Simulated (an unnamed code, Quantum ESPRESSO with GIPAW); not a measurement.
**19F and 199Hg NMR of HgF2, calculated**

Wanted: NMR shieldings for each site of HgF2.

Main program and level: Quantum ESPRESSO with GIPAW 8.0dev (patched build); DFT, PBEsol, plane-wave PAW (pslibrary 1.0.0 recipes), scalar-relativistic, GIPAW; a patched development version of the program.

The database entry behind the starting cell differs from later determinations by our own check (an entry of 1933 in kX units), so it need not match the best structure at ambient conditions.

**1. Starting point**

The structure is cubic, space group Fm-3m (No. 225). Conventional cell: a = 5.540 Å, b = 5.540 Å, c = 5.540 Å, α = 90.00°, β = 90.00°, γ = 90.00°. Nearest to Hg lie 8 F at 2.40 Å. Nearest to F lie 4 Hg at 2.40 Å. Farther neighbours and most contacts between anions are not listed.

The cell is an entry of the Crystallography Open Database; it need not be the form that is stable at ambient conditions.

**2. Self-consistent run**

First the ground state. The response equations take the occupied wavefunctions as exact, so conv_thr is set much tighter than for an energy. No empty states are asked for: the response is solved without them. The mesh has a spacing of 0.15 Å⁻¹ at most. The PAW files were made with ld1.x from the pslibrary 1.0.0 recipes, with GIPAW reconstruction switched on (the recipe of F slightly mended, as the packaged one fails to give a sound file).

Contents of scf.in:

```
&control
  calculation = 'scf'
  prefix = 'x'
  outdir = './tmp/'
  pseudo_dir = './'
/
&system
  ibrav = 0
  nat = 3
  ntyp = 2
  ecutwfc = 55
  ecutrho = 390
  nbnd = 13
/
&electrons
  conv_thr = 1.0d-10
  mixing_beta = 0.7
  electron_maxstep = 100
/
ATOMIC_SPECIES
  Hg 200.592 Hg.pbesol-n-kjpaw_psl.1.0.0-gipaw.UPF
  F 18.998 F.pbesol-n-kjpaw_psl.1.0.0-gipaw.UPF
CELL_PARAMETERS angstrom
  0.00000000 2.77000000 2.77000000
  2.77000000 0.00000000 2.77000000
  2.77000000 2.77000000 0.00000000
ATOMIC_POSITIONS crystal
  Hg 0.00000000 0.00000000 0.00000000
  F 0.75000000 0.75000000 0.75000000
  F 0.25000000 0.25000000 0.25000000
K_POINTS automatic
  14 14 14 0 0 0
```

Started as:

```sh
$ mpirun -np 4 pw.x -nk 4 -in scf.in > scf.out
```

The program printed:

```text
using ibrav=0 with symmetry is DISCOURAGED, use correct ibrav instead

     bravais-lattice index     =            0
     lattice parameter (alat)  =       7.4028  a.u.
     unit-cell volume          =     286.8573 (a.u.)^3
     number of atoms/cell      =            3
     number of atomic types    =            2
     number of electrons       =        26.00
     number of Kohn-Sham states=           13
     kinetic-energy cutoff     =      55.0000  Ry
     charge density cutoff     =     390.0000  Ry
     scf convergence threshold =      1.0E-10
     mixing beta               =       0.7000
     number of iterations used =            8  plain     mixing
     Exchange-correlation= SLA-PW-PSX-PSC
                           (   1   4  10   8   0   0   0)
[...]
Hg               12.00   200.59200     Hg( 1.00)
     F                 7.00    18.99800     F ( 1.00)

     48 Sym. Ops., with inversion, found
[...]
number of k points=   104

     Number of k-points >= 100: set verbosity='high' to print them.

     Dense  grid:    37309 G-vectors     FFT dimensions: (  48,  48,  48)

     Smooth grid:    15665 G-vectors     FFT dimensions: (  36,  36,  36)

     Initial potential from superposition of free atoms

     starting charge      25.9999, renormalised to      26.0000
     Starting wfcs are   17 randomized atomic wfcs

     Self-consistent Calculation

     iteration #  1     ecut=    55.00 Ry     beta= 0.70
     Davidson diagonalization with overlap
     ethr =  1.00E-02,  avg # of iterations =  1.0

     total energy              =    -911.55812363 Ry
     estimated scf accuracy    <       0.43209799 Ry

     iteration #  2     ecut=    55.00 Ry     beta= 0.70
     Davidson diagonalization with overlap
     ethr =  1.66E-03,  avg # of iterations =  4.0

     total energy              =    -911.68108933 Ry
     estimated scf accuracy    <       0.65499051 Ry

     iteration #  3     ecut=    55.00 Ry     beta= 0.70
     Davidson diagonalization with overlap
     ethr =  1.66E-03,  avg # of iterations =  3.2

     total energy              =    -911.79416072 Ry
     estimated scf accuracy    <       0.00702055 Ry

[...]
total energy              =    -911.80481392 Ry
[...]
iteration # 24     ecut=    55.00 Ry     beta= 0.70
     Davidson diagonalization with overlap
     ethr =  1.01E-12,  avg # of iterations = 12.4

     total energy              =    -911.80481392 Ry
     estimated scf accuracy    <       0.00000001 Ry

     iteration # 25     ecut=    55.00 Ry     beta= 0.70
     Davidson diagonalization with overlap
     ethr =  1.01E-12,  avg # of iterations =  9.2

     End of self-consistent calculation
     [one-electron energies left out]

!    total energy              =    -911.80481392 Ry
     total all-electron energy =    -39633.114913 Ry
     estimated scf accuracy    <          6.5E-12 Ry

     The total energy is the sum of the following terms:
     one-electron contribution =     -45.97818583 Ry
     hartree contribution      =      46.28648180 Ry
     xc contribution           =     -50.83025823 Ry
     ewald contribution        =    -141.92083192 Ry
     one-center paw contrib.   =    -719.36201973 Ry

     convergence has been achieved in  25 iterations
[...]
JOB DONE.
```

The job ended after 48 s (4 MPI ranks of Intel Xeon Platinum 8375C at 2.90GHz (Ice Lake), shared host; peak memory 0.49 GiB; 3.2 min of CPU time).

It converged in 25 cycles to an estimated accuracy of 7e-12 Ry, on 104 irreducible k-points.

**3. Shieldings**

A uniform field breaks periodicity, so gipaw.x applies it as a wave of small q and takes the limit. It solves for the first-order states, builds the induced current and gets the field at each nucleus by Biot–Savart; the PAW spheres add what the smooth waves miss near the nuclei. pawproj makes the reconstruction use the PAW data sets' own projectors.

Contents of nmr.in:

```
&inputgipaw
  job = 'nmr'
  prefix = 'x'
  tmp_dir = './tmp/'
  restart_mode = 'from_scratch'
  verbosity = 'low'
  q_gipaw = 0.01
  spline_ps = .true.
  conv_threshold = 1.0d-14
  use_nmr_macroscopic_shape = .false.
  pawproj(1) = .true.
  pawproj(2) = .true.
/
```

Started as:

```sh
$ mpirun -np 4 gipaw.x -in nmr.in > nmr.out
```

The program printed:

```text
[banner, memory and clock lines left out]
[a note of our patched build left out]

     Parallelizing q-star over 1 images

     IMPORTANT: XC functional enforced from input :
     Exchange-correlation= PBESOL
                           (   1   4  10   8   0   0   0)
     Any further DFT definition will be discarded
     Please, verify this is what you really want

[...]
alpha_pv=     42.0444 eV

     spline_ps is .false., expect some extrapolation errors

     q-space interpolation up to    66.00 Rydberg

     GIPAW job: nmr
     NMR macroscopic correction: no
[...]
Computing the magnetic susceptibility     isolve=0    ethr=  0.1000E-13
     Starting from scratch
     k-point #    1 of   104      pool #  1    cpu time:       1.3
[...]
End of magnetic susceptibility calculation

     f-sum rule (1st term):
           -19.9944          0.0000          0.0000
             0.0000        -19.9944          0.0000
             0.0000          0.0000        -19.9944

     f-sum rule (2nd term):
            -0.7086         -0.0000          0.0000
            -0.0000         -0.7086          0.0000
             0.0000          0.0000         -0.7086

     f-sum rule (should be   -20.6982):
           -20.7030          0.0000          0.0000
             0.0000        -20.7030          0.0000
             0.0000          0.0000        -20.7030

[... susceptibilities left out ...]
     Contributions to the NMR chemical shifts: -------------------------------

     Macroscopic shape contribution in ppm:                    0.00
             0.0000          0.0000          0.0000
             0.0000          0.0000          0.0000
             0.0000          0.0000          0.0000

     Core contribution in ppm:

     Atom  1  Hg  pos: (  0.000000  0.000000  0.000000)  core sigma:       10672.24
     Atom  2  F   pos: (  1.060660  1.060660  1.060660)  core sigma:         305.83
     Atom  3  F   pos: (  0.353553  0.353553  0.353553)  core sigma:         305.83

     Bare contribution in ppm:

     Atom  1  Hg  pos: (  0.000000  0.000000  0.000000)  bare sigma:          19.66
[...]
Atom  2  F   pos: (  1.060660  1.060660  1.060660)  bare sigma:          95.59
[...]
Atom  3  F   pos: (  0.353553  0.353553  0.353553)  bare sigma:          95.59
[...]
Diamagnetic contribution in ppm:

     Atom  1  Hg  pos: (  0.000000  0.000000  0.000000)  dia sigma:          83.03
[...]
Atom  2  F   pos: (  1.060660  1.060660  1.060660)  dia sigma:          42.38
[...]
Atom  3  F   pos: (  0.353553  0.353553  0.353553)  dia sigma:          42.38
[...]
Paramagnetic contribution in ppm:

     Atom  1  Hg  pos: (  0.000000  0.000000  0.000000)  para sigma:       -6087.56
[...]
Atom  2  F   pos: (  1.060660  1.060660  1.060660)  para sigma:         268.94
[...]
Atom  3  F   pos: (  0.353553  0.353553  0.353553)  para sigma:         268.94
[...]
Paramagnetic US occ-occ contribution in ppm:

     Atom  1  Hg  pos: (  0.000000  0.000000  0.000000)  para_oo sigma:         -20.16
[...]
Atom  2  F   pos: (  1.060660  1.060660  1.060660)  para_oo sigma:           2.27
[...]
Atom  3  F   pos: (  0.353553  0.353553  0.353553)  para_oo sigma:           2.27
[...]
Paramagnetic US L_R Q_R contribution in ppm:

     Atom  1  Hg  pos: (  0.000000  0.000000  0.000000)  para_lq sigma:        3794.77
[...]
Atom  2  F   pos: (  1.060660  1.060660  1.060660)  para_lq sigma:        -376.06
[...]
Atom  3  F   pos: (  0.353553  0.353553  0.353553)  para_lq sigma:        -376.06
[...]
Total NMR chemical shifts in ppm: ---------------------------------------
     (adopting the Simpson convention for anisotropy and asymmetry)-----------

     Atom  1  Hg  pos: (  0.000000  0.000000  0.000000)  Total sigma:        8461.99
          8461.9902          0.0000         -0.0000
             0.0000       8461.9902          0.0000
            -0.0000         -0.0000       8461.9902

     Hg      1    anisotropy:      0.00    eta:    0.0000
[...]
Atom  2  F   pos: (  1.060660  1.060660  1.060660)  Total sigma:         338.94
           338.9395          0.0000         -0.0000
             0.0000        338.9395          0.0000
            -0.0000          0.0000        338.9395

     F       2    anisotropy:      0.00    eta:    0.0000
[...]
Atom  3  F   pos: (  0.353553  0.353553  0.353553)  Total sigma:         338.94
[... its tensor is left out ...]
```

Wall time 6.9 min (4 MPI ranks); peak memory 0.33 GiB; 28 min of CPU time.

The f-sum rule is met to 0.0048 of 20.7 (0.02 %). Converged shieldings require that this miss be small, but a small miss does not prove them.

From the symmetric part of each tensor, with principal values σ11 ≤ σ22 ≤ σ33: σ_iso is their mean, the span is σ33 − σ11 and the skew 3(σ_iso − σ22)/span. (gipaw.x prints an anisotropy in another convention.)

| site | atom no. | atoms in cell | σ_iso (ppm) | span (ppm) | skew |
| --- | --- | --- | --- | --- | --- |
| Hg | 1 | 1 | 8462 | 0 | - |
| F | 2 | 2 | 338.9 | 0.0 | - |

The macroscopic shape term is switched off. For a spherical sample the valence susceptibility of this run would add about 7 ppm to every site, a rough estimate, since the susceptibility converges slowly and lacks part of the PAW terms. Differences within the crystal don't depend on it, but shieldings of different compounds can't be compared to better than a few ppm without it.

Hg and F sit on cubic site symmetry, where the tensor must be isotropic.

How the isotropic values are made up (ppm). The core part is that of the free atom's core; bare is the current of the smooth valence states; the last two are what the PAW spheres add to the diamagnetic and the paramagnetic current:

| site | core | bare | reconstruction, dia | reconstruction, para |
| --- | --- | --- | --- | --- |
| Hg | 10672.2 | 19.7 | 83.0 | -2313.0 |
| F | 305.8 | 95.6 | 42.4 | -104.9 |

**4. Sites, surroundings and shifts**

Covalently bonded atoms count as neighbours within 1.18 times the sum of their radii. Otherwise a cation's neighbours lie within 1.2 times its shortest bond (1.3 for large cations, each anion's radius taken off where they differ), and an anion's are the cations that count it.

| site | atom no. | atoms in cell | surroundings | bonds (Å) | σ_iso (ppm) |
| --- | --- | --- | --- | --- | --- |
| Hg | 1 | 1 | HgF8 | 2.399 | 8462 |
| F | 2 | 2 | bound to Hg4 | 2.399 | 338.9 |

**5. Cost against result**

Each row names what was changed: another mesh tests the sampling of the zone; another functional shows how far the paramagnetic term hangs on the exchange-correlation form; another cutoff tests the basis.

Changes of σ_iso (ppm) against the run above (PBEsol, cutoffs 55 and 390 Ry, mesh 14×14×14, 31 min). Times are CPU times of pw.x and gipaw.x together, on 4 MPI ranks of Intel Xeon Platinum 8375C at 2.90GHz (Ice Lake), shared host; on a shared host they are rough. A run is marked as doubtful where the f-sum miss passes 0.015 electrons, or that much for each three atoms in larger cells (with Tl, Pb, Hg, Bi or Sn a third of that, or a mesh spacing over 0.26 Å⁻¹), or where the susceptibility is unphysically large.

| run | CPU time | f-sum miss | Hg | F |
| --- | --- | --- | --- | --- |
| mesh 17×17×17 | 46 min | 0.0048 | -0.0 | +0.0 |
| LDA | 25 min | 0.0048 | -86.3 | -6.0 |
| cutoffs 40 and 390 Ry (marked) | 18 min | 0.028 | +4.8 | +0.2 |
| mesh 9×9×9 (marked) | 8.6 min | 0.0052 | +0.4 | -1.2 |
| Wu-Cohen | 25 min | 0.0048 | +12.3 | -0.5 |
| cutoffs 70 and 420 Ry | 39 min | 9.0e-4 | +0.9 | -0.4 |

The largest move is -86.3 ppm, on Hg, from LDA.

**6. Summary of results**

* 19F shielding without shape term: 338.9 ppm
* 199Hg shielding without shape term: 8462 ppm

19F has one site (bound to Hg4), with isotropic shielding 338.9 ppm (shape term left out). A shift needs a reference, δ = σ_ref − σ, fixed on measured compounds; for 19F of this kind at this level too few were at hand, or they scattered too widely about a line, so none is given. Going to mesh 17×17×17 changes no isotropic shielding by more than 0.04 ppm, so the main run is converged in that respect. Going to cutoffs 70 and 420 Ry changes no isotropic shielding by more than 0.87 ppm, so the main run is converged in that respect. The largest change with the functional is 86.3 ppm in absolute shielding; part of that drops out once each functional has its own reference line. Spin-orbit coupling is missing, which matters for Hg and for the light atoms bound to such centres. The scalar-relativistic files are used with non-relativistic response operators, which weighs most on the heavy atoms' own shieldings. This build of gipaw.x prints that it is not audited and that its numbers are no references by themselves. It also reports spline_ps as false although the input sets it; why was not traced. pw.x warned of eigenvalues not converged in some cycles of 1 ground-state run, which then met the threshold.

[Banner, clock, file and message-heading lines were taken out of the pw.x and gipaw.x logs.]

[Logs are printed without paths, hosts, clocks, repeated set-up lines and the standing remarks that a program may print on its own settings, such as how far it seeks lower states.]

[Hosts, paths, dates, database ids (printed as entryN), source tags and the programs' standing remarks are cut or masked in the printed files.]

[Where no reference line passes its bar on scatter, no shift is given, so a measured shift of this compound may stand uncompared.]
